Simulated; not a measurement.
# The gap of Sr2Ta2O7 (Cmcm): a ladder of methods and an error budget, part 3 of 3

The study climbs from cheap functionals to G0W0 on Sr2Ta2O7 (Cmcm) and then asks what each convergence step is worth.

Density functionals, hybrids, G0W0, plane waves, PAW. Known limits of the many-body steps: not at the basis limit; no spin-orbit coupling; coarse k mesh.

So far. Step 10 (G0W0@LDA, 2×2×2 mesh, 429 empty bands, screening to 72 …): Against the run with 4×4×2 mesh, 429 empty bands, screening to 72 eV, the gap moves by −0.02 eV. A band edge is found at another k point on this mesh. Step 11 (G0W0@HSE06, 4×4×2 mesh, 429 empty bands, screening to …): Against the run with 4×4×2 mesh, 429 empty bands, screening to 72 eV on LDA, the gap moves by +0.49 eV, while the start moved by +1.53 eV.

In doubt: masses and optical values from hybrid runs of this build are listed as unsure (steps 11, 14), which bears on the screening that GW takes from such a start.

### Step 12. G0W0@LDA, 4×4×2 mesh, 429 empty bands, screening to 72 eV, plasmon pole

A plasmon pole stands in for the full frequency dependence of the screening; this run shows what that costs in accuracy.

This step: G0W0 on LDA, plane waves, PAW.

input.yaml

```yaml
crystal:
  lattice:
    - [1.98040119, -13.6865885, 0.0]
    - [1.98040119, 13.6865885, 0.0]
    - [0.0, 0.0, 5.7114251]
  atoms:
    - { symbol: Sr, position: [0.28630084, 0.71369916, 0.75] }
    - { symbol: Sr, position: [0.71369916, 0.28630084, 0.25] }
    - { symbol: Sr, position: [0.44684556, 0.55315444, 0.25] }
    - { symbol: Sr, position: [0.55315444, 0.44684556, 0.75] }
    - { symbol: Ta, position: [0.84052799, 0.15947201, 0.25] }
    - { symbol: Ta, position: [0.15947201, 0.84052799, 0.75] }
    - { symbol: Ta, position: [0.94508996, 0.05491004, 0.75] }
    - { symbol: Ta, position: [0.05491004, 0.94508996, 0.25] }
    - { symbol: O, position: [0.0, 0.0, 0.0] }
    - { symbol: O, position: [0.0, 0.0, 0.5] }
    - { symbol: O, position: [0.54672489, 0.45327511, 0.25] }
    - { symbol: O, position: [0.45327511, 0.54672489, 0.75] }
    - { symbol: O, position: [0.90089705, 0.09910295, 0.0081092] }
    - { symbol: O, position: [0.09910295, 0.90089705, 0.9918908] }
    - { symbol: O, position: [0.09910295, 0.90089705, 0.5081092] }
    - { symbol: O, position: [0.90089705, 0.09910295, 0.4918908] }
    - { symbol: O, position: [0.79384552, 0.20615448, 0.48829209] }
    - { symbol: O, position: [0.20615448, 0.79384552, 0.51170791] }
    - { symbol: O, position: [0.20615448, 0.79384552, 0.98829209] }
    - { symbol: O, position: [0.79384552, 0.20615448, 0.01170791] }
    - { symbol: O, position: [0.35098329, 0.64901671, 0.25] }
    - { symbol: O, position: [0.64901671, 0.35098329, 0.75] }
kpoints:
  mp_grid: { grid: [4, 4, 2] }
hamiltonian:
  xc: lda
scf:
  occupations: { method: fixed }
gw:
  n_empty_bands: 429
  ecut_chi: 72
  qp_bands: [v4, c4]
  qp_kpoints: band_edges
  screening: { model: godby_needs }
```

Run with:

```bash
$ dft run input.yaml --threads 24 --pin off --max-ram 82944MiB --backend cuda --events-out ev --progress --plain --runs-dir out --devices 1 --max-vram 78GiB
```

Numbers of over 12 decimals in the logs are rounded to 6 here.

Log:

```text
GPUs: using 1 of 1 available (devices: 1).
[...]
Crystal: 22 atoms, lattice volume = 309.616 Å³
Basis set: ecut = 420 eV, 6073 PW (Γ)
Bands: 110, of which v1, the nominal top of the filled ones, is band 88 counted from 1 (87 counted from 0)
Symmetry: 8 space group operations
[...]
k-points: 14 of 32
[...]
7    90     12.9254   -14.7534    -4.3552   -20.8955  0.8154    14.7283    14.7123  root
     7    91     13.0911   -14.6939    -4.4339   -20.9548  0.8155    14.9371    14.9181  root
[...]
13    89     11.2291   -14.0001    -3.9550   -19.5361  0.8247    12.8208    12.8101  root
    13    90     11.2291   -14.0001    -3.9550   -19.5361  0.8247    12.8208    12.8101  root
    13    91     11.7532   -13.9070    -4.1231   -19.6788  0.8237    13.4144    13.4020  root
    13    92     11.7532   -13.9070    -4.1231   -19.6788  0.8237    13.4144    13.4020  root
[key lines of the parts left out:]
SCF converged after 9 iterations
```

Run time: 36 s. Hardware: 1 × NVIDIA GB200 (shared by 2 runs) with 24 threads of Arm Neoverse V2, shared host; peak memory 3.6 GiB; 5.7 min of CPU time.

This step gave:

| Property | Result |
| --- | --- |
| bands summed | 517 |
| plasmon-pole fit frequency | 28.00 eV |
| RPA ε∞ on this mesh (eigenvalues) | 4.158, 4.501, 4.749 |
| plane waves in the screening matrix | 427 |
| G0W0 gap on the mesh | 4.619 eV |
| k of the valence top | 0, 0, 0 |
| k of the conduction bottom | 0, 0, 0 |
| starting gap on the mesh | 2.893 eV |
| least direct G0W0 gap on the computed points | 4.619 eV |

Against the run with 4×4×2 mesh, 429 empty bands, screening to 72 eV, the gap moves by +0.03 eV.

### Step 13. G0W0@LDA, 4×4×2 mesh, 429 empty bands, screening to 72 eV, hard PAW files

Other atomic data (hard PAW) test the pseudisation: the cutoff goes from 420 to 930 eV and the valence electrons from 176 to 232, which opens shells that were frozen.

input.yaml: that of step 12 with these lines changed.

```diff
@@ -32,2 +32,3 @@
   xc: lda
+  pseudopotentials: { kind: paw, source: dft }
 scf:
@@ -39,2 +40,2 @@
   qp_kpoints: band_edges
-  screening: { model: godby_needs }
+  screening: { model: contour_deformation }
```

Log:

```text
GPUs: using 1 of 1 available (devices: 1).
[...]
Crystal: 22 atoms, lattice volume = 309.616 Å³
Basis set: ecut = 930 eV, 19921 PW (Γ)
Bands: 140, of which v1, the nominal top of the filled ones, is band 116 counted from 1 (115 counted from 0)
Symmetry: 8 space group operations
[...]
k-points: 14 of 32
[...]
7   118     13.9068   -14.7032    -4.4615   -20.8472  0.7817    15.6347    15.5892  root
     7   119     14.0710   -14.6398    -4.5441   -20.8976  0.7801    15.8354    15.7847  root
[...]
13   117     12.2064   -14.0073    -3.9954   -19.5385  0.7995    13.7698    13.7423  root
    13   118     12.2064   -14.0073    -3.9954   -19.5385  0.7995    13.7698    13.7423  root
    13   119     12.7294   -13.8868    -4.1793   -19.6581  0.7958    14.3539    14.3213  root
    13   120     12.7294   -13.8868    -4.1793   -19.6581  0.7958    14.3539    14.3213  root
[key lines of the parts left out:]
SCF converged after 13 iterations
```

Wall time 80 s (1 × NVIDIA GB200 (shared by 2 runs) with 24 threads); peak memory 6.4 GiB.

Numbers from this step:

| Quantity | Value |
| --- | --- |
| bands summed | 545 |
| RPA ε∞ on this mesh (eigenvalues) | 4.172, 4.520, 4.766 |
| plane waves in the screening matrix | 427 |
| G0W0 gap on the mesh | 4.620 eV |
| k of the valence top | 0, 0, 0 |
| k of the conduction bottom | 0, 0, 0 |
| starting gap on the mesh | 2.899 eV |
| least direct G0W0 gap on the computed points | 4.620 eV |

Against the run with 4×4×2 mesh, 429 empty bands, screening to 72 eV, the gap moves by +0.03 eV.

### Step 14. G0W0@PBE0, 4×4×2 mesh, 429 empty bands, screening to 72 eV

This step: G0W0 on PBE0, plane waves, PAW.

input.yaml: that of step 13 with these lines changed.

```diff
@@ -31,4 +31,3 @@
 hamiltonian:
-  xc: lda
-  pseudopotentials: { kind: paw, source: dft }
+  xc: pbe0
 scf:
```

Log:

```text
GPUs: using 1 of 1 available (devices: 1).
[...]
Crystal: 22 atoms, lattice volume = 309.616 Å³
Basis set: ecut = 420 eV, 6073 PW (Γ)
Bands: 110, of which v1, the nominal top of the filled ones, is band 88 counted from 1 (87 counted from 0)
Symmetry: 8 space group operations
[...]
k-points: 14 of 32
[...]
6    89     12.7926   -13.0976    -3.8156   -17.6282  0.8417    13.5108    13.5075  root
     6    90     13.8014   -13.1177    -3.9446   -17.8245  0.8377    14.5678    14.5636  root
     6    91     14.2943   -14.4371    -4.1075   -19.3658  0.8239    15.1213    15.1155  root
[...]
13    89     12.4222   -13.3670    -3.7368   -17.8119  0.8418    13.1334    13.1303  root
    13    90     12.4222   -13.3670    -3.7368   -17.8119  0.8418    13.1334    13.1303  root
    13    91     13.0701   -13.3838    -3.8357   -17.9637  0.8391    13.8180    13.8143  root
    13    92     13.0701   -13.3838    -3.8357   -17.9637  0.8391    13.8180    13.8143  root
```

It took 78 s on 1 × NVIDIA GB200 (shared by 2 runs) with 24 threads; peak memory 4.4 GiB; 4.9 min of CPU time.

Numbers from this step:

```
bands summed                                 : 517
RPA ε∞ on this mesh (eigenvalues)            : 3.160, 3.321, 3.420
plane waves in the screening matrix          : 427
G0W0 gap on the mesh                         : 5.296 eV
k of the valence top                         : 0, 0, 0
k of the conduction bottom                   : 0, 0, 0
starting gap on the mesh                     : 5.186 eV
least direct G0W0 gap on the computed points : 5.296 eV
```

Against the run with 4×4×2 mesh, 429 empty bands, screening to 72 eV on HSE06, the gap moves by +0.22 eV, while the start moved by +0.76 eV.

### Step 15. The ladder

Times are wall times on 1 × NVIDIA GB200 (shared by 2 runs) with 24 threads of Arm Neoverse V2, shared host, good to a factor of about two. G0W0 rows are gaps on the mesh, lowered by the amount that the mesh misses the start's edges, a rough step that assumes the same correction there.

```
                                   level  gap (eV)  least direct gap (eV)   time
                                     LDA      2.90                   2.90  3.6 s
                                 LDA+SOC      2.86                   2.86  5.7 s
                                   HSE06      4.43                   4.43   33 s
                                    PBE0      5.18                   5.18   32 s
              G0W0@LDA (151 empty bands)      4.93                      -   13 s
              G0W0@LDA (429 empty bands)      4.59                      -   29 s
              G0W0@LDA (924 empty bands)      4.58                      -   65 s
       G0W0@LDA (429 empty bands, 2×2×2)      4.57                      -  6.3 s
            G0W0@HSE06 (429 empty bands)      5.08                      -   82 s
G0W0@LDA (429 empty bands, plasmon pole)      4.62                      -   36 s
    G0W0@LDA (429 empty bands, hard PAW)      4.62                      -   80 s
             G0W0@PBE0 (429 empty bands)      5.30                      -   78 s
```

### Step 16. Adding up the best estimate

```
                                                                   term      eV  running total (eV)
                                             G0W0 on the mesh, top rung   4.584               4.584
to the limit, by a line in one over the bands through the two top rungs  −0.008               4.576
                                            spin-orbit change, from LDA  −0.036               4.540
```

Changes that are not added in, each against a run with equal bands and cutoff:

```
                                 change     eV
                            start HSE06  +0.49
plasmon pole in place of full frequency  +0.03
                         hard PAW files  +0.03
                             start PBE0  +0.70
```

### Step 17. Outcome

| Property | Result |
| --- | --- |
| LDA gap | 2.90 eV, direct |
| HSE06 | 4.43 eV |
| PBE0 | 5.18 eV |
| G0W0, top rung on the mesh | 4.58 eV |
| best estimate, G0W0@LDA with spin-orbit change | 4.54 eV |
| GW settings of the top rung | 4×4×2 mesh, 924 empty bands, screening to 120 eV |
| known limits | one-shot GW, static lattice; coarse k mesh |

In words: The best estimate for G0W0@LDA is 4.54 eV, direct on the mesh, against 2.86 eV at the start (both with spin-orbit coupling). The pair of rungs below gives a limit −0.27 eV away. Of the changes left open the largest, +0.70 eV, comes from starting at PBE0. Among the functionals HSE06 comes nearest: −0.15 eV from the estimate without its spin-orbit term (4.58 eV). That ranking leans on the start chosen for G0W0. The RPA ε∞ on the GW mesh averages 4.4 against 4.5 from perturbation theory, which takes a denser mesh of its own and holds the xc response as well. All runs took 8.3 min, 79 % of it in G0W0. The 4×4×2 mesh is coarse for this cell (its supercell is 11 Å along the shortest edge). The RPA ε∞ on it, from the LDA start, is 4.12, 4.46 and 4.70; such meshes misread the long-range screening, most where the gap is narrow.

[Paths, hosts, dates, memory and timing lines, banners, echoed tables and standing remarks are left out of the program output.]

[Logs are printed without paths, hosts, clocks, repeated set-up lines and the standing remarks that a program may print on its own settings, such as how far it seeks lower states.]

[Runs of the session that timed out or met a known fault of the program may be left out.]

[Cells called generated may have been cut or substituted from an entry of the Crystallography Open Database or the Materials Project.]

[Hosts, paths, dates, database ids (printed as entryN), source tags and the programs' standing remarks are cut or masked in the printed files.]
